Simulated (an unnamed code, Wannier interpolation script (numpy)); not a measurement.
# Strain and the Hall conductivities of SiRu, part 2 of 2

How sensitive is the Hall response of SiRu to the lattice?

unnamed code; PBE, plane waves, spinors with spin–orbit coupling; Wannier interpolation.

So far. Step 7 (Interpolation on dense meshes): On the meshes from coarse to fine the spin Hall component z:xy at 100 K reads 309, 342 and 364 (hbar/e) S/cm. The last step changes it by about 6 %, in the same direction as the step before and not much less, so it is still drifting. Step 8 (Self-consistent run, the unnamed code): The run, held to time reversal, converged; its Fermi energy lies at 20.24 eV on this program's zero.

### 9. Wannier functions

Level of this step: PBE plane-wave DFT on spinors with spin-orbit coupling, PAW potentials; Wannier functions (unnamed code).

The Wannier step is made anew for this run.

Trial orbitals: Si 3s, Si 3p, Ru 5s, Ru 5p and Ru 4d (26 spinor functions). The windows are counted from the Fermi energy of the run before: outer to 47.4 eV above it, frozen to 3.0 eV.

input.yaml reads:

```yaml
crystal:
  lattice:
    - [2.88666626, 0.0, 0.0]
    - [0.0, 2.88666626, 0.0]
    - [0.0, 0.0, 2.88666626]
  atoms:
    - { symbol: Si, position: [0.5, 0.5, 0.5] }
    - { symbol: Ru, position: [0.0, 0.0, 0.0] }
kpoints:
  mp_grid: { grid: [7, 7, 7] }
scf:
  occupations: { method: fermi_dirac, width: 0.05 }
  n_extra_bands: 16
  max_iter: 120
hamiltonian:
  xc: pbe
magnetization:
  noncollinear: true
  spin_orbit: true
checkpoint:
  read: ck
output:
  wannier:
    kmesh: [5, 5, 5]
    projections:
      - { species: Si, l: s, shell: 3 }
      - { species: Si, l: p, shell: 3 }
      - { species: Ru, l: s, shell: 5 }
      - { species: Ru, l: p, shell: 5 }
      - { species: Ru, l: d, shell: 4 }
    seedname: w
    disentanglement: { window: [6.76, 67.63], frozen_window: [6.76, 23.24] }
```

Command:

```
dft run input.yaml --threads 4 --pin off --max-ram 9216MiB --backend cpu --events-out ev --progress --plain --runs-dir out
```

Numbers of over 12 decimals in the logs are rounded to 6 here.

Log:

```text
[...]
Crystal: 2 atoms, lattice volume = 24.054 Å³
Basis set: ecut = 420 eV, 461 PW (Γ)
Bands: 36, of which v1, the nominal top of the filled ones, is band 20 counted from 1 (19 counted from 0)
Symmetry: 48 space group operations + 48 with time reversal
[...]
k-points: 20 of 343
Projection manifold: j_resolved (fully-relativistic pseudo-atomic orbitals)
[...]
k-point 0: bands = [... 16 lower, 19.3309, 19.3309, 19.5494, 19.5494, 22.9058, 22.9058, 23.1730, 23.1730, ... 12 higher]
  k-point 1: bands = [... 16 lower, 18.7289, 18.7289, 19.4797, 19.4797, 21.9304, 21.9304, 24.0168, 24.0168, ... 12 higher]
  k-point 2: bands = [... 16 lower, 17.6514, 17.6514, 19.6206, 19.6206, 21.0107, 21.0107, 26.0187, 26.0187, ... 12 higher]
  k-point 19: bands = [... 16 lower, 20.2167, 20.2167, 20.3485, 20.3485, 21.4799, 21.4799, 23.7089, 23.7089, ... 12 higher]
[key lines of the parts left out:]
SCF converged after 3 iterations
Magnetization: |M| = 0.0000 μB,  M = (+0.0000, +0.0000, +0.0000) μB
Free energy (F): -6517.223430 eV
Fermi energy:    20.239467 eV
```

Wall time 6.6 s (4 threads of Intel Xeon Platinum 8488C (Sapphire Rapids), shared host); peak memory 0.68 GiB; 16 s of CPU time.

The run warns that some states missed the solver's threshold; the test on the path below shows whether that reached the model.

The run wrote the overlaps, projections and energies for the next step.

### 10. Sums over the zone

The script again builds its own model from the overlaps and sums it.

berry.in reads:

```
seed = w
model = projections
fermi_energy = 20.23943
temperature = 100
threads = 4
electrons = 12
meshes = 35 35 35  75 75 75  110 110 110
reduce_mesh = true
outer_window = 6.76 66.66
frozen_window = 6.76 23.24
subspace_iterations = 15
spread_steps = 150
start = atomic
broadening = 0.1
bands_file = bands.tsv
path = 0 0 0  0 0.5 0  0.5 0.5 0  0 0 0  0.5 0.5 0.5  0 0.5 0
check_window = 1.5
```

Command:

```
python berry.py berry.in
```

Log:

```text
Wannier interpolation of Berry-phase quantities

 bands 78, functions 26, k-points 125 (5 5 5), neighbours 6
 states in the outer window: 60 to 68; frozen: 12 to 18
 subspace: Omega_I = 19.3956 A^2 after 15 iterations; least singular value of the projections 7.05e-02; spread descent 150 steps; share on the trial orbitals 0.9827
 total spread 25.2183 A^2
   n      centre (A)                     spread (A^2)
   1    1.1571    1.6065    1.7904     0.8824
   2    1.7571    1.6844    1.7123     0.8841
   3    1.2916    1.5917    1.0150     0.8834
   4    1.5149    1.5386    0.9815     0.8881
   5    1.8919    1.5907    1.5149     0.8840
   6    0.9975    1.5636    1.5600     0.8863
[...]
sums are averaged over 96 operations of the point group (48 with time reversal)
 Fermi level of the model for 12 electrons at 100 K: 20.5192 eV (+280 meV from the typed one)

 bands on the path within 1.5 eV of the Fermi level: miss against the run's own, r.m.s. 41.3 meV, largest 169 meV (487 levels)
 model ready after 17 s

 anomalous Hall conductivity at the Fermi level (S/cm)
   mesh            T = 0: yz          zx          xy    |  T: yz          zx          xy       seconds   points summed
   35   35   35          0.0         0.0         0.0  |         0.0         0.0         0.0      16.8     42875
   75   75   75          0.0         0.0         0.0  |         0.0         0.0         0.0       5.6     15000
  110  110  110          0.0         0.0         0.0  |         0.0         0.0         0.0      16.5     45500
 mesh 35 35 35: spin Hall z:xy x:yz y:zx     249.7     249.7     249.7; orbital    1742.0    1742.0    1742.0; Nernst   0.000   0.000   0.000
 mesh 75 75 75: spin Hall z:xy x:yz y:zx     257.1     257.1     257.1; orbital    1748.4    1748.4    1748.4; Nernst   0.000   0.000   0.000
 mesh 110 110 110: spin Hall z:xy x:yz y:zx     286.9     286.9     286.9; orbital    1752.3    1752.3    1752.3; Nernst   0.000   0.000   0.000
 largest part removed by the averaging on the shifted mesh 35 35 35 (noise of model and mesh): ahc 6, shc 22, ohc 90

 at the Fermi level, T = 100 K: states below 12.000, density of states 0.234 /eV a cell
[...]
plasma energies xx yy zz (eV):    5.930    5.930    5.930
[...]
spin Hall conductivity ((hbar/e) S/cm); rows current, columns field
   x         0.0        0.0        0.0
             0.0        0.0      286.9
             0.0     -286.9        0.0
   y         0.0        0.0     -286.9
             0.0        0.0        0.0
           286.9        0.0        0.0
   z         0.0      286.9        0.0
          -286.9        0.0        0.0
             0.0        0.0        0.0
 orbital (atom-centred) Hall conductivity ((hbar/e) S/cm); rows current, columns field
   x         0.0        0.0        0.0
             0.0        0.0     1752.3
             0.0    -1752.3        0.0
   y         0.0        0.0    -1752.3
             0.0        0.0        0.0
          1752.3        0.0        0.0
   z         0.0     1752.3        0.0
         -1752.3        0.0        0.0
             0.0        0.0        0.0
[...]
done after 56 s
```

It took 56 s on 4 threads; peak memory 0.4 GiB; 3 min of CPU time.

The model's Fermi energy had to move by over 0.25 eV to hold the electrons, so its sums are not taken as properties.

Read from the output:

```yaml
least_singular_value_of_the_projections: 0.07055
miss_along_the_path_near_the_fermi_energy_r_m_s: 0.04135 eV
miss_along_the_path_near_the_fermi_energy_largest: 0.1685 eV
```

### 11. Outcome

```
comparison : none obtained
```

Fewer than two runs gave values that stand (unstrained: the model's Fermi energy moved too far and volume strain -0.030: the model's Fermi energy moved too far), so the series gives no comparison.

[Logs and program files are shortened in this print: banners, set-up blocks, solver, clock and traceback lines can be left out without a mark of their own.]

[Logs are printed without paths, hosts, clocks, repeated set-up lines and the standing remarks that a program may print on its own settings, such as how far it seeks lower states.]

[Hosts, paths, dates, database ids (printed as entryN), source tags and the programs' standing remarks are cut or masked in the printed files.]

[Where a cell is said to come from a database of computed structures, the database is the Materials Project.]

[Lattice constants of own cells that a recipe calls measured were typed without a cited source.]
